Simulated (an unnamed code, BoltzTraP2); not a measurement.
# Carriers in MoSe2

How do electrons and holes move in MoSe2? Find the band edges, their curvature and the transport coefficients against doping.

Program: the unnamed code. Level of theory: DFT PBE, scalar-relativistic, plane waves, PAW. Results are calculated unless marked as measured.

**Measured values to reproduce.**

For MoSe2, 2H (commercial single crystal, 300 K), “Raman Scattering with infrared excitation resonant with MoSe2 indirect band gap” (2022, arxiv:2208.02505) gives, by FTIR transmission, Tauc procedure: band gap (indirect gap from Tauc analysis of absorbance) 1.16 ± 0.02 eV [Tauc extrapolation of absorbance; indirect phonon-assisted edge, differs from the PL …].

The database entry behind the starting cell has ideal inner coordinates that were not refined, so it need not match the best structure at ambient conditions.

**1. The starting structure**

The structure is hexagonal, space group P6_3/mmc (No. 194). The conventional cell has a = 3.288 Å, b = 3.288 Å, c = 12.900 Å, α = 90.00°, β = 90.00°, γ = 120.00°. Nearest to Mo lie 6 Se at 2.49 Å. Nearest to Se lie 3 Mo at 2.49 Å. Farther neighbours and most contacts between anions are not listed.

**2. A first look on a coarse mesh**

A coarse mesh with broad smearing shows cheaply whether there is a gap and how far the cell is from rest. The later settings follow from it.

input.yaml

```yaml
crystal:
  lattice:
    - [3.288, 0.0, 0.0]
    - [-1.644, 2.847492, 0.0]
    - [0.0, 0.0, 12.9]
  atoms:
    - { symbol: Mo, position: [0.333333, 0.666667, 0.25] }
    - { symbol: Mo, position: [0.666667, 0.333333, 0.75] }
    - { symbol: Se, position: [0.333333, 0.666667, 0.625] }
    - { symbol: Se, position: [0.666667, 0.333333, 0.125] }
    - { symbol: Se, position: [0.333333, 0.666667, 0.875] }
    - { symbol: Se, position: [0.666667, 0.333333, 0.375] }
kpoints:
  mp_grid: { grid: [6, 6, 2] }
hamiltonian:
  xc: pbe
scf:
  occupations: { method: gaussian, width: 0.05 }
output:
  forces: true
  stress: true
  eigenvalues: true
```

Run with:

```console
$ dft run input.yaml --threads 4 --pin off --max-ram 9216MiB --backend cpu --events-out ev --progress --plain --runs-dir out
```

Numbers of over 12 decimals in the logs are rounded to 6 here.

The log of the run:

```text
Warning: the atoms were moved onto the symmetric positions of the space group found under crystal.symmetry.tolerance 1.0e-5 (fractional; no operation is sought that the atoms, as they stand in a round, miss by more than twice it, and no atom is moved by as much as it), and the run uses the moved positions. Before a round's move an operation carried an atom to 3.29e-6 Å from where it should land, the largest such dist [...]
Engine: dft, aarch64-unknown-linux-gnu
Pseudopotentials: kind: paw
Pseudopotential: Mo, paw, valence charge 14, recommended cutoff 420 eV (normal), Mo.paw
Pseudopotential: Se, paw, valence charge 16, recommended cutoff 420 eV (normal), Se.paw
Functional definition: PBE
  parameter kappa = 0.804
  parameter beta = 0.066725
  exchange = pbe_x(kappa = kappa, mu = beta*pi^2/3)
  correlation = pbe_c(beta = beta)
Crystal: 6 atoms, lattice volume = 120.777 Å³
Basis set: ecut = 420 eV, 2395 PW (Γ), exchange–correlation on 48×48×180 points (8 copies of the dense FFT grid, shifted against one another)
Bands: 56, of which v1, the nominal top of the filled ones, is band 46 counted from 1 (45 counted from 0)
Symmetry: 24 space group operations
Space group: P63/mmc (ITA 194), of the structure as read, at distance tolerance 4.9e-5 Å
k-points: 14 of 72
Non-local potential: Mo, projectors of the file, l = 0: 3, l = 1: 2, l = 2: 2, l = 3: 1
Non-local potential: Se, projectors of the file, l = 0: 2, l = 1: 2, l = 2: 3, l = 3: 1
PAW form: soft (Blöchl's): semilocal exchange-correlation on the pseudo side does not see the compensation charge
PAW one-centre angular grid: Mo, 590 points (default); XC on 64 Gauss nodes
PAW one-centre angular grid: Se, 590 points (default); XC on 64 Gauss nodes
Initial density: superposition of atomic densities (neutral atoms: chi_scale 0, normalization atom), corrected by the library's trained network
Initial wavefunctions: pseudopotential atomic-orbital guess
Functional: x = pbe(κ = 0.804, μ = 0.219515), c = pbe(β = 0.066725)
SCF iter   1: F=—  HF=-31792.205792 eV  |F-HF|=—  |Δ(HF+E_count)|=         —  Δρ=4.87e-3  dr2=7.64e-3  ethr=1.77e-3  ⟨swp⟩=6.4  Hψ=2758  notcnv=0
preconditioner: auto → Resta (q_TF=auto, 2.607 Å⁻¹)  ε∞=6.3  [insulator: Δε(μ)=0.895 eV  Ē_g=8.802 eV  σ=0.050 eV  W_gap=1.00  n_scr=40 (ndim 8)  ℏωp=20.3 eV  f_vac=0.059  D(μ)=0.00/eV (n_scr^D=0)  ε∞_Penn≈6.3]
SCF iter   2: F=—  HF=-31792.214765 eV  |F-HF|=—  |Δ(HF+E_count)|=   8.97e-3  Δρ=2.81e-3  dr2=2.39e-3  ethr=8.30e-6  ⟨swp⟩=2.0  Hψ=1212  notcnv=0  defer=7
SCF iter   3: F=—  HF=-31792.218833 eV  |F-HF|=—  |Δ(HF+E_count)|=   4.07e-3  Δρ=9.54e-4  dr2=1.70e-3  ethr=2.59e-6  ⟨swp⟩=2.1  Hψ=1098  notcnv=0  defer=2
automatic band count: iteration 3 solves 55 bands in place of 56: the levels show a gap, and the empty bands left out lie too high to hold charge; the band table lists the bands solved (type scf.n_extra_bands for more)
SCF iter   4: F=—  HF=-31792.218829 eV  |F-HF|=—  |Δ(HF+E_count)|=   4.53e-6  Δρ=1.09e-4  dr2=8.76e-6  ethr=1.84e-6  ⟨swp⟩=2.2  Hψ=961  notcnv=0  defer=2
SCF iter   5: F=—  HF=-31792.218817 eV  |F-HF|=—  |Δ(HF+E_count)|=   1.15e-5  Δρ=3.53e-5  dr2=1.66e-6  ethr=9.52e-9  ⟨swp⟩=2.1  Hψ=1360  notcnv=0  defer=2
SCF iter   6: F=—  HF=-31792.218819 eV  |F-HF|=—  |Δ(HF+E_count)|=   1.32e-6  Δρ=9.39e-6  dr2=2.99e-7  ethr=1.81e-9  ⟨swp⟩=2.0  Hψ=986  notcnv=0  defer=2
SCF iter   7: F=-31792.218819 eV  HF=-31792.218819 eV  |F-HF|=1.25e-9  |Δ(HF+E_count)|=   1.05e-7  Δρ=3.20e-6  dr2=2.24e-8  ethr=1.09e-10  ⟨swp⟩=7.9  Hψ=2939  notcnv=0
SCF 1 converged in 7 iterations: F = -31792.218819 eV  dr2 = 2.24e-8
  greatest PAW one-centre occupation: 1.000 electrons in one spin orbital (limit 2), on the Se atom at site 4 (counted from 0), in its partial waves of l = 2
SCF converged after 7 iterations
Free energy (F): -31792.218819 eV
Harris-Foulkes:  -31792.218819 eV  (|F-HF|=1.25e-9)
Internal energy: -31792.218819 eV  (E = F + TS)
E sigma→0 (E₀):  -31792.218819 eV
Fermi energy:    13.027316 eV
--- Per-component energies (eV) ---
  E_band       = -1628.652389
  E_kinetic    = 1365.639779
  E_local      = -12145.304317  (includes V_loc(G=0)·N_el)
  E_nonlocal   = -2095.754344
  E_hartree    = 5758.059086
  E_xc         = -788.293631
  E_vxc        = -856.828497  (∫ρ·V_xc dr)
  E_paw        = -14048.197127  (= ΣΔE_a)
  E_vpaw       = 587.484025  (= ΣTr[D̂ρ^β])
  E_aug_tail   = -0.002290  (compensation charges beyond the density's cutoff)
  E_ewald      = -9838.365973
  E_smearing   = -0.000000  (= −TS)
  E_closure    = 0.000000  (closes the sum)
  Σ components = -31792.218819   (vs F -31792.218819, Δ=0.00e0)
--- Forces (eV/Å), atoms counted from 1 ---
  atom   1  Mo    -0.00000000    -0.00000000     0.00000000
  atom   2  Mo     0.00000000     0.00000000    -0.00000000
  atom   3  Se    -0.00000000     0.00000000    -1.10840786
  atom   4  Se    -0.00000000    -0.00000000    -1.10840786
  atom   5  Se     0.00000000     0.00000000     1.10840786
  atom   6  Se     0.00000000    -0.00000000     1.10840786
  max |Σ_I F_I| component: 4.63e-18 eV/Å
--- Stress (GPa, compression-positive) ---
        6.215417      -0.000000       0.000000
       -0.000000       6.215417       0.000000
        0.000000       0.000000      11.661129
  P = ⅓ Tr σ = 8.0307 GPa (80.307 kbar)
--- Band table (eV; the first three rows and the last of 14) ---
  k-point 0: bands = [... 42 lower, 10.7567, 11.5052, 11.7086, 12.5863, 14.9949, 14.9949, 15.0456, 15.0456, ... 5 higher]
  k-point 1: bands = [... 42 lower, 10.7373, 10.7373, 12.3905, 12.3905, 15.0122, 15.0122, 15.0122, 15.0122, ... 5 higher]
  k-point 2: bands = [... 42 lower, 10.7810, 11.4746, 11.7415, 11.9035, 14.1867, 14.4440, 14.7269, 14.7677, ... 5 higher]
  k-point 13: bands = [... 42 lower, 9.9790, 9.9790, 12.0029, 12.0029, 13.4761, 13.4761, 14.7969, 14.7969, ... 5 higher]
```

The job ended after 4.2 s (4 threads of Arm Neoverse V2, shared host; peak memory 0.56 GiB; 4.9 s of CPU time).

A gap read on the k-mesh alone can miss the band edges.

Numbers from this step:

| Property | Result |
| --- | --- |
| free energy | -31792.2188 eV |
| pressure | 8.031 GPa |
| energy per atom | -5298.7031 eV |
| volume per atom | 20.13 Å³ |
| VBM k | 0, 0, 0 |
| CBM k | 0.3333, 0.3333, 0 |
| gap on the ground-state mesh | 0.8880 eV |
| direct gap on the ground-state mesh | 1.375 eV |

Force by atom:

| atom | x (eV/Å) | y (eV/Å) | z (eV/Å) | size |
| --- | --- | --- | --- | --- |
| Mo1 | 0.00 | 0.00 | 0.00 | 0.00 |
| Mo2 | 0.00 | 0.00 | 0.00 | 0.00 |
| Se3 | 0.00 | 0.00 | -1.11 | 1.11 |
| Se4 | 0.00 | 0.00 | -1.11 | 1.11 |
| Se5 | 0.00 | 0.00 | 1.11 | 1.11 |
| Se6 | 0.00 | 0.00 | 1.11 | 1.11 |

The cell starts compressed (8.0 GPa), and the mesh shows a gap of 0.89 eV.

**3. Run at the given cell**

The cell keeps its given size, so that the results do not carry the functional's error in volume. The ions relax in it.

input.yaml, the sections that differ from step 2:

```yaml
kpoints:
  mp_grid: { grid: [9, 9, 2] }
scf:
  occupations: { method: gaussian, width: 0.02 }
output:
  forces: true
  stress: true
  eigenvalues: true
  populations: true
relax:
  adjacent_minimum: "off"
  f_tol: 0.001
  max_steps: 60
# crystal, hamiltonian: as in step 2
```

The log of the run:

```text
[...]
Warning: output.stress: scf.convergence.dr2_threshold = 1e-9 eV (the default of a walk held to its f_tol) is looser than the 6e-10 eV advised for a printed stress (1e-10 eV for each atom of the cell: 6). What an SCF threshold leaves in a stress goes as its square root, and in the free energy as the threshold itself, and one threshold admits the most on a small cell: [figures from the program's tests cut] Every solve  [...]
[...]
Crystal: 6 atoms, lattice volume = 120.777 Å³
Basis set: ecut = 420 eV, 2395 PW (Γ), exchange–correlation on 48×48×180 points (8 copies of the dense FFT grid, shifted against one another)
Bands: 56, of which v1, the nominal top of the filled ones, is band 46 counted from 1 (45 counted from 0)
Symmetry: 24 space group operations
[...]
k-points: 24 of 162
[...]
SCF iter   1: F=—  HF=-31792.206216 eV  |F-HF|=—  |Δ(HF+E_count)|=         —  Δρ=4.89e-3  dr2=7.76e-3  ethr=1.77e-3  ⟨swp⟩=6.5  Hψ=4771  notcnv=0  defer=1
[...]
SCF iter   7: F=-31792.219289 eV  HF=-31792.219289 eV  |F-HF|=5.55e-9  |Δ(HF+E_count)|=   1.00e-7  Δρ=2.56e-6  dr2=1.33e-8  ethr=1.09e-10  ⟨swp⟩=8.5  Hψ=5279  notcnv=0
SCF 1 converged in 7 iterations: F = -31792.219289 eV  dr2 = 1.33e-8
[...]
relax step   1: F+E_penalty+E_count = -31792.21928921 eV  Δ(F+E_penalty+E_count) = +0.000e0 eV  max|allowed force component| = 1.102e0 eV/Å  Δτ_max = 0.0000 Å  (7 SCF iters, dr2 threshold 1.00e-7 eV, accepted)
[...]
iter 1 solved again at ethr=1.05e-4 eV; its pass at ethr=3.10e-3 eV (dr2=9.67e-2 eV) is discarded
[...]
SCF iter   6: F=-31792.224452 eV  HF=-31792.224450 eV  |F-HF|=2.45e-6  |Δ(HF+E_count)|=   3.06e-5  Δρ=7.42e-5  dr2=1.30e-5  ethr=6.75e-8  ⟨swp⟩=6.0  Hψ=5520  notcnv=0
SCF 2 converged in 6 iterations: F = -31792.224452 eV  dr2 = 1.30e-5
[...]
relax step   2: F+E_penalty+E_count = -31792.22445206 eV  Δ(F+E_penalty+E_count) = -5.163e-3 eV  max|allowed force component| = 9.757e-1 eV/Å  Δτ_max = 0.1222 Å  (6 SCF iters, dr2 threshold 7.60e-5 eV, accepted)
SCF iter   1: F=—  HF=-31792.354929 eV  |F-HF|=—  |Δ(HF+E_count)|=         —  Δρ=4.61e-3  dr2=2.28e-2  ethr=2.64e-4  ⟨swp⟩=4.0  Hψ=2826  notcnv=0  defer=48
[...]
SCF iter   5: F=-31792.348665 eV  HF=-31792.348673 eV  |F-HF|=8.31e-6  |Δ(HF+E_count)|=   2.16e-7  Δρ=9.03e-5  dr2=1.29e-5  ethr=6.47e-8  ⟨swp⟩=8.8  Hψ=6340  notcnv=0
SCF 3 converged in 5 iterations: F = -31792.348665 eV  dr2 = 1.29e-5
relax step   3: F+E_penalty+E_count = -31792.34866476 eV  Δ(F+E_penalty+E_count) = -1.242e-1 eV  max|allowed force component| = 8.808e-3 eV/Å  Δτ_max = 0.0615 Å  (5 SCF iters, dr2 threshold 5.95e-5 eV, accepted)
[...]
relax step   4: F+E_penalty+E_count = -31792.34867199 eV  Δ(F+E_penalty+E_count) = -7.227e-6 eV  max|allowed force component| = 8.941e-3 eV/Å  Δτ_max = 0.0000 Å  (7 SCF iters, accepted)
[...]
relax step   5: F+E_penalty+E_count = -31792.34868138 eV  Δ(F+E_penalty+E_count) = -9.396e-6 eV  max|allowed force component| = 3.938e-4 eV/Å  Δτ_max = 0.0005 Å  (5 SCF iters, dr2 threshold 5.00e-9 eV, accepted)
[...]
SCF iter   2: F=-31792.348681 eV  HF=-31792.348681 eV  |F-HF|=1.82e-10  |Δ(HF+E_count)|=   3.94e-5  Δρ=5.63e-7  dr2=7.68e-10  ethr=1.09e-12  ⟨swp⟩=2.9  Hψ=5297  notcnv=0
SCF 6 converged in 2 iterations: F = -31792.348681 eV  dr2 = 7.68e-10
relax step   6: F+E_penalty+E_count = -31792.34868138 eV  Δ(F+E_penalty+E_count) = -2.983e-10 eV  max|allowed force component| = 3.944e-4 eV/Å  Δτ_max = 0.0000 Å  (2 SCF iters, accepted)
SCF converged after 2 iterations
Free energy (F): -31792.348681 eV
[...]
Internal energy: -31792.348681 eV  (E = F + TS)
E sigma→0 (E₀):  -31792.348681 eV
Fermi energy:    12.917181 eV
[...]
--- Forces (eV/Å), atoms counted from 1 ---
  atom   1  Mo    -0.00000000     0.00000000    -0.00000000
  atom   2  Mo     0.00000000    -0.00000000     0.00000000
  atom   3  Se    -0.00000000     0.00000000     0.00039442
  atom   4  Se     0.00000000    -0.00000000     0.00039442
  atom   5  Se    -0.00000000     0.00000000    -0.00039442
  atom   6  Se     0.00000000    -0.00000000    -0.00039442
  max |Σ_I F_I| component: 8.10e-18 eV/Å
--- Stress (GPa, compression-positive) ---
        2.906506       0.000000       0.000000
        0.000000       2.906506       0.000000
        0.000000       0.000000       2.977043
  P = ⅓ Tr σ = 2.9300 GPa (29.300 kbar)
--- Band table (eV; the first three rows and the last of 24) ---
  k-point 0: bands = [... 42 lower, 11.0020, 11.3533, 11.6987, 12.4607, 14.9480, 14.9480, 15.0222, 15.0222, ... 6 higher]
  k-point 1: bands = [... 42 lower, 10.9765, 10.9765, 12.2859, 12.2859, 14.9656, 14.9656, 14.9656, 14.9656, ... 6 higher]
  k-point 2: bands = [... 42 lower, 10.9672, 11.3881, 11.8586, 12.1705, 14.5484, 14.5940, 14.6999, 14.7902, ... 6 higher]
  k-point 23: bands = [... 42 lower, 9.8917, 9.8917, 12.0718, 12.0718, 13.6395, 13.6395, 14.5733, 14.5733, ... 6 higher]
--- Relaxed structure (6 steps of the walk, 6 accepted, 0 SCFs on fresh bases) ---
  F+E_penalty+E_count = -31792.34868138 eV   max|allowed force component| = 3.944e-4 eV/Å
  atoms:
    - { symbol: Mo, position: [0.333333, 0.666667, 0.25] }
    - { symbol: Mo, position: [0.666667, 0.333333, 0.75] }
    - { symbol: Se, position: [0.333333, 0.666667, 0.620334] }
    - { symbol: Se, position: [0.666667, 0.333333, 0.120334] }
    - { symbol: Se, position: [0.333333, 0.666667, 0.879666] }
    - { symbol: Se, position: [0.666667, 0.333333, 0.379666] }
--- Löwdin populations: 6 sites ---
  site symbol       q [e]
     0     Mo     13.7648
     1     Mo     13.7648
     2     Se     16.0339
     3     Se     16.0339
     4     Se     16.0339
     5     Se     16.0339
  spilling = 0.003638 (of n_electrons = 92.000000)
```

Elapsed: 10 s, on 4 threads; peak memory 0.62 GiB; 40 s of CPU time.

The steps of the relaxation:

| step | energy less that of the first step (eV) | largest force component (eV/Å) |
| --- | --- | --- |
| 1 | 0.0000 | 1.1024 |
| 2 | -0.0052 | 0.9757 |
| 3 | -0.1294 | 0.0088 |
| 4 | -0.1294 | 0.0089 |
| 5 | -0.1294 | 0.0004 |
| 6 | -0.1294 | 0.0004 |

Forces are held to the 24 operations that the run works with; a distortion that breaks them can't arise in this run.

The atoms that moved most (Å):

| atom | dx | dy | dz | length |
| --- | --- | --- | --- | --- |
| Se5 | 0.000 | 0.000 | 0.060 | 0.060 |
| Se3 | 0.000 | 0.000 | -0.060 | 0.060 |
| Se4 | 0.000 | 0.000 | -0.060 | 0.060 |
| Se6 | 0.000 | 0.000 | 0.060 | 0.060 |

This step gave:

| Property | Result |
| --- | --- |
| free energy | -31792.3487 eV |
| pressure | 2.930 GPa |
| energy per atom | -5298.7248 eV |
| CBM k | 0.1111, 0.2222, 0 |
| gap on the ground-state mesh | 0.9140 eV |
| direct gap on the ground-state mesh | 1.442 eV |

The relaxation ends 22 meV an atom lower, with a largest force component of 3.9e-4 eV/Å.

**4. Bands over the whole zone**

Transport needs the bands over the whole zone. They are solved at fixed density on 18×18×4 points, with empty bands.

input.yaml

```yaml
crystal:
  lattice:
    - [3.2880002727, 0.0, 0.0]
    - [-1.6440001364, 2.8474917638, 0.0]
    - [0.0, 0.0, 12.9]
  atoms:
    - { symbol: Mo, position: [0.3333333333, 0.6666666667, 0.25] }
    - { symbol: Mo, position: [0.6666666667, 0.3333333333, 0.75] }
    - { symbol: Se, position: [0.3333333333, 0.6666666667, 0.6203337888] }
    - { symbol: Se, position: [0.6666666667, 0.3333333333, 0.1203337888] }
    - { symbol: Se, position: [0.3333333333, 0.6666666667, 0.8796662112] }
    - { symbol: Se, position: [0.6666666667, 0.3333333333, 0.3796662112] }
kpoints:
  mp_grid: { grid: [9, 9, 2] }
  band_path:
    path:
      - [[0.0, 0.0, 0.0], [0.5, 0.0, 0.0], [0.33333333, 0.33333333, 0.0], [0.0, 0.0, 0.0], [0.0, 0.0, 0.5], [0.5, 0.0, 0.5], [0.33333333, 0.33333333, 0.5], [0.0, 0.0, 0.5]]
      - [[0.5, 0.0, 0.5], [0.5, 0.0, 0.0]]
      - [[0.33333333, 0.33333333, 0.5], [0.33333333, 0.33333333, 0.0]]
    npoints: 8
hamiltonian:
  xc: pbe
scf:
  occupations: { method: gaussian, width: 0.01 }
  n_extra_bands: 12
output:
  eigenvalues: true
  boltztrap: { nscf_kmesh: [18, 18, 4] }
checkpoint:
  read: start.run
  write: ck
  compress: false
  write_wavefunctions: false
  write_every: 100000
```

The log of the run:

```text
Warning: checkpoint.read: basis.xc_grid differs: saved 2, current 1 (points along each axis for each point of the dense box; where the key is left out runs that use forces, runs that use the stress, dielectric runs by a finite field, finite-displacement phonons, runs of phonons.displacement_patterns under a GGA or a meta-GGA, phonons by method: dfpt, dielectric runs by the response, runs on support functions, runs on [...]
[...]
Crystal: 6 atoms, lattice volume = 120.777 Å³
Basis set: ecut = 420 eV, 2395 PW (Γ)
Bands: 58, of which v1, the nominal top of the filled ones, is band 46 counted from 1 (45 counted from 0)
Symmetry: 24 space group operations
[...]
k-points: 24 of 162
[...]
SCF iter   1: F=—  HF=-31792.348669 eV  |F-HF|=—  |Δ(HF+E_count)|=         —  Δρ=6.23e-7  dr2=1.52e-9  ethr=6.62e-8  ⟨swp⟩=3.7  Hψ=9055  notcnv=0
eigensolver tolerance schedule: the retry pair's looser diagonalisation over-reported the residual by 39995.06 of it (diagonalisation noise at 5.83 of the residual, at the tolerance the schedule requests for it); recorded, not acted on — ethr = c·dr2/N_el stays at c = 1.0e-1
[...]
SCF iter   2: F=-31792.348669 eV  HF=-31792.348669 eV  |F-HF|=6.18e-11  |Δ(HF+E_count)|=   1.02e-8  Δρ=4.78e-7  dr2=3.07e-10  ethr=1.65e-12  ⟨swp⟩=5.9  Hψ=4953  notcnv=0
SCF 1 converged in 2 iterations: F = -31792.348669 eV  dr2 = 3.07e-10
[...]
NSCF: frozen V_eff on 75 k-points
[...]
SCF converged after 2 iterations
Free energy (F): -31792.348669 eV
[...]
Internal energy: -31792.348669 eV  (E = F + TS)
E sigma→0 (E₀):  -31792.348669 eV
Fermi energy:    12.917583 eV
[...]
--- Band table (eV; the first three rows and the last of 24) ---
  k-point 0: bands = [... 42 lower, 11.0020, 11.3533, 11.6987, 12.4607, 14.9480, 14.9480, 15.0222, 15.0222, ... 8 higher]
  k-point 1: bands = [... 42 lower, 10.9765, 10.9765, 12.2859, 12.2859, 14.9656, 14.9656, 14.9656, 14.9656, ... 8 higher]
  k-point 2: bands = [... 42 lower, 10.9672, 11.3881, 11.8586, 12.1705, 14.5484, 14.5940, 14.6999, 14.7902, ... 8 higher]
  k-point 23: bands = [... 42 lower, 9.8917, 9.8917, 12.0718, 12.0718, 13.6395, 13.6395, 14.5733, 14.5733, ... 8 higher]
```

It took 9.7 s on 4 threads; peak memory 0.71 GiB; 38 s of CPU time.

Electronic bands along the path, in eV, zero at the Fermi level of the run; v1 is the highest filled band, c1 the lowest empty one:

| point | v4 | v3 | v2 | v1 | c1 | c2 | c3 | c4 |
| --- | --- | --- | --- | --- | --- | --- | --- | --- |
| Γ | -1.92 | -1.56 | -1.22 | -0.46 | 2.03 | 2.03 | 2.10 | 2.10 |
| halfway | -2.15 | -1.76 | -1.73 | -1.60 | 0.72 | 1.31 | 1.53 | 1.57 |
| M | -1.63 | -1.60 | -1.53 | -1.33 | 1.11 | 1.16 | 1.36 | 1.71 |
| halfway | -2.97 | -2.50 | -1.20 | -0.98 | 0.98 | 1.13 | 1.69 | 1.77 |
| K | -2.83 | -2.83 | -0.94 | -0.72 | 0.72 | 0.72 | 1.17 | 2.21 |
| halfway | -1.90 | -1.76 | -1.58 | -1.53 | 0.38 | 1.25 | 1.25 | 1.30 |
| Γ | -1.92 | -1.56 | -1.22 | -0.46 | 2.03 | 2.03 | 2.10 | 2.10 |
| halfway | -1.92 | -1.92 | -0.90 | -0.50 | 2.03 | 2.03 | 2.08 | 2.08 |
| A | -1.94 | -1.94 | -0.63 | -0.63 | 2.05 | 2.05 | 2.05 | 2.05 |
| halfway | -2.19 | -2.19 | -1.60 | -1.60 | 1.05 | 1.05 | 1.43 | 1.43 |
| L | -1.57 | -1.57 | -1.46 | -1.46 | 1.13 | 1.13 | 1.55 | 1.55 |
| halfway | -2.79 | -2.79 | -1.08 | -1.08 | 1.06 | 1.06 | 1.74 | 1.74 |
| H | -3.03 | -3.03 | -0.85 | -0.85 | 0.72 | 0.72 | 1.66 | 1.66 |
| halfway | -1.90 | -1.90 | -1.55 | -1.55 | 0.73 | 0.73 | 1.39 | 1.39 |
| A | -1.94 | -1.94 | -0.63 | -0.63 | 2.05 | 2.05 | 2.05 | 2.05 |
| jump to L | -1.57 | -1.57 | -1.46 | -1.46 | 1.13 | 1.13 | 1.55 | 1.55 |
| halfway | -1.61 | -1.56 | -1.54 | -1.37 | 1.11 | 1.15 | 1.42 | 1.67 |
| M | -1.63 | -1.60 | -1.53 | -1.33 | 1.11 | 1.16 | 1.36 | 1.71 |
| jump to H | -3.03 | -3.03 | -0.85 | -0.85 | 0.72 | 0.72 | 1.66 | 1.66 |
| halfway | -2.91 | -2.91 | -0.91 | -0.77 | 0.72 | 0.72 | 1.31 | 2.05 |
| K | -2.83 | -2.83 | -0.94 | -0.72 | 0.72 | 0.72 | 1.17 | 2.21 |

On this path the gap is indirect, 0.84 eV, with the valence top at Γ and the conduction bottom between K and Γ. The least direct gap is 1.44 eV.

(Continued in part 2 of 3.)

[Launcher and loader lines and one remark on files are left out of these logs.]

[Logs are printed without paths, hosts, clocks, repeated set-up lines and the standing remarks that a program may print on its own settings, such as how far it seeks lower states.]

[Hosts, paths, dates, database ids (printed as entryN), source tags and the programs' standing remarks are cut or masked in the printed files.]
